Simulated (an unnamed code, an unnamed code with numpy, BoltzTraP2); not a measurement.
# Strain and the band edges of GaN, part 2 of 2

Wanted: volume and shear deformation potentials of GaN, with elastic constants from the same runs.

unnamed code; DFT PBEsol, scalar-relativistic, plane waves, PAW.

So far. Step 5 (Strained cell: uniform, -0.5 %): The pressure is 4.02 GPa.

The database entry behind the starting cell differs from later determinations by our own check (about 0.3 % short, ideal inner coordinate), so it need not match the best structure at ambient conditions.

### Step 8. Strained cell: along z, +0.5 %

A stretch along z gives the potentials and stresses for that axis.

The cell differs from the one that the last finished run ended in (a 3.164 → 3.180 Å, c 5.166 → 5.192 Å; other edges change by under 0.2 %).

File input.yaml:

```yaml
crystal:
  lattice:
    - [3.1800001247, 0.0, 0.0]
    - [-1.5900000623, 2.753960892, 0.0]
    - [0.0, 0.0, 5.19183]
  atoms:
    - { symbol: Ga, position: [0.3333333333, 0.6666666667, -0.0010513038] }
    - { symbol: Ga, position: [0.6666666667, 0.3333333333, 0.4989486962] }
    - { symbol: "N", position: [0.3333333333, 0.6666666667, 0.3760513038] }
    - { symbol: "N", position: [0.6666666667, 0.3333333333, 0.8760513038] }
kpoints:
  mp_grid: { grid: [9, 9, 4] }
hamiltonian:
  xc: pbesol
scf:
  occupations: { method: gaussian, width: 0.01 }
  n_extra_bands: 8
output:
  forces: true
  stress: true
  eigenvalues: true
  eigenstates: { kpoints: [[0.0, 0.0, 0.0], [0.0, 0.0, 0.0]] }
  write_potential: true
  volumetric_format: npy
relax:
  adjacent_minimum: "off"
  f_tol: 0.002
  max_steps: 30
```

Launch:

```
$ dft run input.yaml --threads 4 --pin off --max-ram 9216MiB --backend cpu --events-out ev --progress --plain --runs-dir out
```

Numbers of over 12 decimals in the logs are rounded to 6 here.

Log:

```text
[...]
Crystal: 4 atoms, lattice volume = 45.468 Å³
Basis set: ecut = 420 eV, 893 PW (Γ), exchange–correlation on 48×48×72 points (8 copies of the dense FFT grid, shifted against one another)
Bands: 26, of which v1, the nominal top of the filled ones, is band 18 counted from 1 (17 counted from 0)
Symmetry: 12 space group operations
[...]
--- Relaxed structure (3 steps of the walk, 3 accepted, 0 SCFs on fresh bases) ---
  F+E_penalty+E_count = -8245.69380489 eV   max|allowed force component| = 3.760e-4 eV/Å
  atoms:
    - { symbol: Ga, position: [0.333333, 0.666667, -0.000629929] }
    - { symbol: Ga, position: [0.666667, 0.333333, 0.499370] }
    - { symbol: N, position: [0.333333, 0.666667, 0.375630] }
    - { symbol: N, position: [0.666667, 0.333333, 0.875630] }
[key lines of the parts left out:]
SCF converged after 6 iterations
Free energy (F): -8245.693805 eV
Fermi energy:    10.568815 eV
P = ⅓ Tr σ = 0.0685 GPa (0.685 kbar)
```

Elapsed: 3.5 s, on 4 threads of Arm Neoverse V2, shared host; peak memory 0.38 GiB.

From the run's Fermi level; bands 1 to 18 are filled. Levels at the listed points:

```csv
k1,k2,k3,band 16 (eV),band 17 (eV),band 18 (eV),band 19 (eV),band 20 (eV),band 21 (eV)
0,0,0,-0.992,-0.9351,-0.9351,0.935,3.288,8.153
0,0,0,-0.992,-0.9351,-0.9351,0.935,3.288,8.153
```

### Step 9. Strained cell: along z, -0.5 %

The opposite sign, so that central differences cancel the even orders.

The cell differs from the one that the last finished run ended in (c 5.192 → 5.140 Å).

input.yaml: that of step 8 with these lines changed.

```diff
@@ -4,3 +4,3 @@
     - [-1.5900000623, 2.753960892, 0.0]
-    - [0.0, 0.0, 5.19183]
+    - [0.0, 0.0, 5.14017]
   atoms:
```

Log:

```text
[...]
Crystal: 4 atoms, lattice volume = 45.016 Å³
Basis set: ecut = 420 eV, 881 PW (Γ), exchange–correlation on 48×48×72 points (8 copies of the dense FFT grid, shifted against one another)
Bands: 26, of which v1, the nominal top of the filled ones, is band 18 counted from 1 (17 counted from 0)
Symmetry: 12 space group operations
[...]
--- Relaxed structure (3 steps of the walk, 3 accepted, 0 SCFs on fresh bases) ---
  F+E_penalty+E_count = -8245.68933354 eV   max|allowed force component| = 4.156e-4 eV/Å
  atoms:
    - { symbol: Ga, position: [0.333333, 0.666667, -0.00148382] }
    - { symbol: Ga, position: [0.666667, 0.333333, 0.498516] }
    - { symbol: N, position: [0.333333, 0.666667, 0.376484] }
    - { symbol: N, position: [0.666667, 0.333333, 0.876484] }
[key lines of the parts left out:]
SCF converged after 6 iterations
Free energy (F): -8245.689334 eV
Fermi energy:    10.755181 eV
P = ⅓ Tr σ = 2.0059 GPa (20.059 kbar)
```

The job ended after 3.5 s (4 threads; peak memory 0.38 GiB).

From the run's Fermi level; bands 1 to 18 are filled. Levels at the listed points:

```csv
k1,k2,k3,band 16 (eV),band 17 (eV),band 18 (eV),band 19 (eV),band 20 (eV),band 21 (eV)
0,0,0,-0.9873,-0.9873,-0.9841,0.9841,3.211,8.256
0,0,0,-0.9873,-0.9873,-0.9841,0.9841,3.211,8.256
```

### Step 10. Deformation potentials

Levels of different cells share no zero. Differences between bands need none; single edges are taken against the potential at the nuclei.

This step: DFT PBEsol, scalar-relativistic, plane waves, PAW (unnamed code with numpy post-processing).

Numbers from this step:

- modulus for uniform scaling (Voigt): 193.3 GPa
- conduction volume potential: -6.716 eV, from the electrostatic potential at the nuclei
- valence volume potential: -0.12 eV, from the electrostatic potential at the nuclei
- longitudinal constants: 348.7, 348.7, 386.4 GPa, along x, y and z of the run's Cartesian frame, ions relaxed
- bulk modulus: 193.3 GPa
- volume deformation potential of the gap: -6.596 eV, dE_gap/dlnV
- pressure coefficient of the gap: 34.1 meV/GPa

Central differences at +-0.005; hydro per unit volume strain; mean over a degenerate set; potential at the nuclei: smooth potential under a Gaussian of 0.2 Å, mean over atoms; neither reference gives absolute potentials; axial rows are left out, since a level close to the edge can cross it under strain. Deformation, by row:

```csv
strain,band,point,kx (Å⁻¹),ky (Å⁻¹),kz (Å⁻¹),"dE/d(strain), from the electrostatic potential at the nuclei (eV)",the same from the deepest semicore band (eV),lowest branch less the mean (eV),highest branch less the mean (eV)
hydro,conduction,Γ,0,0,0,-6.716,-,-,-
hydro,valence,Γ,0,0,0,-0.12,-,0,0
```

One per cent more volume, by uniform scaling, moves the gap of 1.92 eV by -66 meV.

### Step 11. Summary of results

```json
{
 "modulus for uniform scaling (Voigt)": "193.3 GPa",
 "conduction volume potential": "-6.716 eV, from the electrostatic potential at the nuclei",
 "valence volume potential": "-0.12 eV, from the electrostatic potential at the nuclei",
 "longitudinal constants": "348.7, 348.7, 386.4 GPa, along x, y and z of the run's Cartesian frame, ions relaxed",
 "bulk modulus": "193.3 GPa",
 "volume deformation potential of the gap": "-6.596 eV, dE_gap/dlnV",
 "pressure coefficient of the gap": "34.1 meV/GPa"
}
```

**Reading.** The gap changes by -6.60 eV per unit of uniform volume strain, and by 34 meV per GPa of hydrostatic pressure. Uniform shrinking of the cell opens the gap. Differences between bands need no reference. Shifts of a single edge depend on the reference, and the one used here is not absolute. Spin–orbit coupling is left out, which can shift and split bands of the heavier elements. The cell is held at the given size, where this functional leaves a pressure of 1.0 GPa; gaps, masses and elastic constants belong to that cell. Heavy hole masses rest on level differences of a few meV, which the changing plane-wave count disturbs at this cutoff; they can be off by a quarter.

Comparison with the measured values:

| quantity | measured | PBEsol |
| --- | --- | --- |
| band gap (least gap) (eV) | 3.51 | 1.92 (-1.59 eV) |
| effective mass (band mass at the minimum) (m_e) | 0.2 | 0.17 (-15.0 %) |

Measured values from arxiv:1708.04036 (2017) and pmc:6823545 (2019).

How well it matches: The band gap is off by -1.59 eV: a clear miss. Local and semilocal functionals usually give gaps below the measured ones. Zero-point and thermal motion shift the measured gap. The effective mass is off by -15.0 %: fair agreement.

[Launcher and loader lines and one remark on files are left out of these logs.]

[Logs are printed without paths, hosts, clocks, repeated set-up lines and the standing remarks that a program may print on its own settings, such as how far it seeks lower states.]

[Hosts, paths, dates, database ids (printed as entryN), source tags and the programs' standing remarks are cut or masked in the printed files.]
